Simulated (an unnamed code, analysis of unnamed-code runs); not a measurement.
**LaNbO4 (C2/c): the host for defect calculations**

Aim: the runs on the perfect crystal LaNbO4 (C2/c) that a defect calculation needs first.

Program: the unnamed code. Level of theory: plane-wave PAW DFT, LDA; single point of the host's primitive cell on a dense mesh, in the first sound run; inputs show where later runs differ. Results are calculated unless marked as measured.

Report form: the programs' logs are mostly left out.

### Step 1. The starting structure

The structure is monoclinic, space group C2/c (No. 15). The conventional cell has a = 7.158 Å, b = 11.267 Å, c = 5.101 Å, α = 90.00°, β = 129.75°, γ = 90.00°. Nearest to La lie 8 O at 2.40 to 2.54 Å. Nearest to Nb lie 6 O at 1.85 to 2.34 Å. Nearest to O lie 2 Nb at 1.93 to 2.34 Å and 2 La at 2.45 to 2.54 Å. Nearest to O lie 1 Nb at 1.85 Å and 2 La at 2.40 to 2.46 Å. Farther neighbours and most contacts between anions are not listed.

### Step 2. Primitive cell on a dense mesh

A dense mesh gives the host's converged energy, against which the supercell's sampling is tested.

Input file dense/input.yaml:

```yaml
crystal:
  lattice:
    - [3.5788235205, -5.6333765809, 0.0346514704]
    - [3.5788235205, 5.6333765809, 0.0346514704]
    - [-3.2996859338, 0.0, 3.8901159243]
  atoms:
    - { symbol: La, position: [0.6314515945, 0.3685484055, 0.75] }
    - { symbol: La, position: [0.3685484055, 0.6314515945, 0.25] }
    - { symbol: Nb, position: [0.0981265334, 0.9018734666, 0.75] }
    - { symbol: Nb, position: [0.9018734666, 0.0981265334, 0.25] }
    - { symbol: O, position: [0.7984677416, 0.7375102928, 0.3019856991] }
    - { symbol: O, position: [0.2624897072, 0.2015322584, 0.1980143009] }
    - { symbol: O, position: [0.2015322584, 0.2624897072, 0.6980143009] }
    - { symbol: O, position: [0.7375102928, 0.7984677416, 0.8019856991] }
    - { symbol: O, position: [0.0562581468, 0.6451411197, 0.8380141581] }
    - { symbol: O, position: [0.3548588803, 0.9437418532, 0.6619858419] }
    - { symbol: O, position: [0.9437418532, 0.3548588803, 0.1619858419] }
    - { symbol: O, position: [0.6451411197, 0.0562581468, 0.3380141581] }
basis:
  ecutwfc: 420
  xc_grid: 2
hamiltonian:
  xc: lda
kpoints:
  mp_grid: { grid: [6, 6, 7] }
scf:
  occupations: { method: fermi_dirac, width: 0.01 }
  max_iter: 80
```

Launch:

```
> dft run input.yaml --threads 4 --pin off --max-ram 7536MiB --backend cpu --events-out ev --progress --plain --runs-dir out
```

Wall time 2.6 s (4 threads of AMD EPYC 9R45, shared host); peak memory 1 GiB; 9.7 s of CPU time.

### Step 3. Self-consistent run

This step: plane-wave PAW DFT, LDA; single point of the defect-free supercell, a test of its k-points (unnamed code).

System of this step: LaNbO4 (C2/c). The cell holds 48 atoms: 8 La, 8 Nb and 32 O. Cell: a = 7.158 Å, b = 11.267 Å, c = 10.202 Å, α = 90.0°, β = 129.8°, γ = 90.0°.

Input file pristine.sampling/input.yaml:

```yaml
crystal:
  lattice:
    - [7.157647041, 0.0, 0.0693029407]
    - [0.0, 11.2667531618, 0.0]
    - [-6.5993718676, 0.0, 7.7802318486]
  atoms:
    - { symbol: La, position: [0.0, 0.3685484055, 0.375] }
    - { symbol: La, position: [0.5, 0.8685484055, 0.375] }
    - { symbol: La, position: [0.0, 0.6314515945, 0.125] }
    - { symbol: La, position: [0.5, 0.1314515945, 0.125] }
    - { symbol: Nb, position: [0.0, 0.9018734666, 0.375] }
    - { symbol: Nb, position: [0.5, 0.4018734666, 0.375] }
    - { symbol: Nb, position: [0.0, 0.0981265334, 0.125] }
    - { symbol: Nb, position: [0.5, 0.5981265334, 0.125] }
[... 36 atom lines left out ...]
    - { symbol: O, position: [0.1493003668, 0.2055585136, 0.580992921] }
    - { symbol: O, position: [0.6493003668, 0.7055585136, 0.580992921] }
    - { symbol: O, position: [0.3506996332, 0.7055585136, 0.669007079] }
    - { symbol: O, position: [0.8506996332, 0.2055585136, 0.669007079] }
basis:
  ecutwfc: 420
  xc_grid: 2
hamiltonian:
  xc: lda
kpoints:
  mp_grid: { grid: [1, 1, 1] }
scf:
  occupations: { method: fermi_dirac, width: 0.01 }
  max_iter: 80
```

It took 1.2 s on 4 threads; peak memory 0.92 GiB; 3.9 s of CPU time.

Numbers from this step:

```
energy over dense mesh : 0.03667 eV/atom
```

### Step 4. Defect free supercell relaxed from its symmetric sites

This cell, the one that will hold the defects, is built from the relaxed host. Its coarser k-points can move the atoms a little, so it is relaxed from the symmetric sites, as the reference for the test of stability.

This step: plane-wave PAW DFT, LDA; relaxation of the defect-free supercell from its symmetric sites (unnamed code).

pristine.symmetric/input.yaml, as its differences from pristine.sampling/input.yaml of step 3:

```diff
@@ -64 +64,12 @@
   max_iter: 80
+output:
+  forces: true
+relax:
+  f_tol: 0.01
+  max_steps: 60
+  escape_saddle: false
+checkpoint:
+  write: "../pristine.symmetric.run"
+  compress: false
+  write_wavefunctions: false
+  write_every: 100000
```

The job ended after 7.8 s (4 threads; peak memory 0.95 GiB; 27 s of CPU time).

Relaxation path:

| step | energy less that of the first step (eV) | largest force component (eV/Å) |
| --- | --- | --- |
| 1 | 0.0000 | 0.2854 |
| 2 | -0.1100 | 0.2699 |
| 3 | -0.1547 | 0.1096 |
| 4 | -0.1573 | 0.0487 |
| 5 | -0.1590 | 0.0128 |
| 6 | -0.1594 | 0.0292 |
| 7 | -0.1597 | 0.0102 |
| 8 | -0.1598 | 0.0016 |

Forces are held to the 16 operations that the run works with; a distortion that breaks them can't arise in this run.

The atoms that moved most (Å):

| atom | dx | dy | dz | length |
| --- | --- | --- | --- | --- |
| O20 | -0.008 | 0.001 | -0.045 | 0.045 |
| O19 | -0.008 | 0.001 | -0.045 | 0.045 |
| O21 | -0.008 | -0.001 | -0.045 | 0.045 |
| O18 | 0.008 | 0.001 | 0.045 | 0.045 |
| O22 | -0.008 | -0.001 | -0.045 | 0.045 |
| O47 | 0.008 | -0.001 | 0.045 | 0.045 |
| O41 | 0.008 | 0.001 | 0.045 | 0.045 |
| O42 | 0.008 | 0.001 | 0.045 | 0.045 |

The relaxation ends 3.3 meV an atom lower, with a largest force component of 0.0016 eV/Å.

### Step 5. Defect free supercell relaxed from displaced atoms

This step: plane-wave PAW DFT, LDA; relaxation of the defect-free supercell from random displacements, a test of the host's stability (unnamed code).

pristine.rattled/input.yaml, as its differences from pristine.symmetric/input.yaml of step 4:

```diff
@@ -68,6 +68,6 @@
   f_tol: 0.01
-  max_steps: 60
-  escape_saddle: false
+  max_steps: 120
+  random_displacement: { amplitude: 0.08, seed: 57 }
 checkpoint:
-  write: "../pristine.symmetric.run"
+  write: "../pristine.rattled.run"
   compress: false
```

Wall time 5.5 s (4 threads); peak memory 0.95 GiB; 19 s of CPU time.

Relaxation path:

| step | energy less that of the first step (eV) | largest force component (eV/Å) |
| --- | --- | --- |
| 1 | 0.0000 | 3.9133 |
| 2 | -1.8679 | 1.7910 |
| 3 | -2.5099 | 0.1225 |
| 4 | -2.5226 | 0.0196 |
| 5 | -2.5228 | 0.0047 |

The atoms that moved most (Å, from the sites as typed, ahead of the random displacement, the mean shift of all atoms taken out):

| atom | dx | dy | dz | length |
| --- | --- | --- | --- | --- |
| O45 | -0.008 | -0.001 | -0.045 | 0.046 |
| O42 | 0.008 | 0.001 | 0.045 | 0.046 |
| O47 | 0.008 | -0.001 | 0.045 | 0.046 |
| O20 | -0.008 | 0.001 | -0.045 | 0.046 |
| O46 | -0.008 | -0.001 | -0.045 | 0.046 |
| O23 | 0.008 | -0.001 | 0.045 | 0.045 |
| O44 | -0.008 | 0.001 | -0.045 | 0.045 |
| O18 | 0.008 | 0.001 | 0.045 | 0.045 |

The relaxation ends 53 meV an atom lower than the displaced start, with a largest force component of 0.0047 eV/Å.

### Step 6. Summary of results

```yaml
supercell_relaxed_in_its_symmetry_less_the_displaced_and_relaxed_one: 0.000 eV
energy_an_atom_at_the_zone_centre_alone_less_that_on_the_dense_mesh: 0.037 eV
```

Step 4: First to last step the energy falls by 0.160 eV; the largest move, 0.045 Å, is that of O20 and 15 other atoms alike. Step 5: The energy fell by 2.523 eV from the randomly displaced start; against the sites as typed, O45 ends farthest off, by 0.05 Å, once the mean shift is taken out. The displaced cell ends within 0.01 eV of the symmetric one relaxed in its symmetry, so no lower structure shows in this supercell. All at zero temperature.

[Logs are printed without paths, hosts, clocks, repeated set-up lines and the standing remarks that a program may print on its own settings, such as how far it seeks lower states.]

[Hosts, paths, dates, database ids (printed as entryN), source tags and the programs' standing remarks are cut or masked in the printed files.]

[Runs of the host that timed out are not shown.]

[For some hosts the program warned that the k-mesh of the response run may be too coarse for force constants and the static dielectric constant; such warnings are not always shown.]
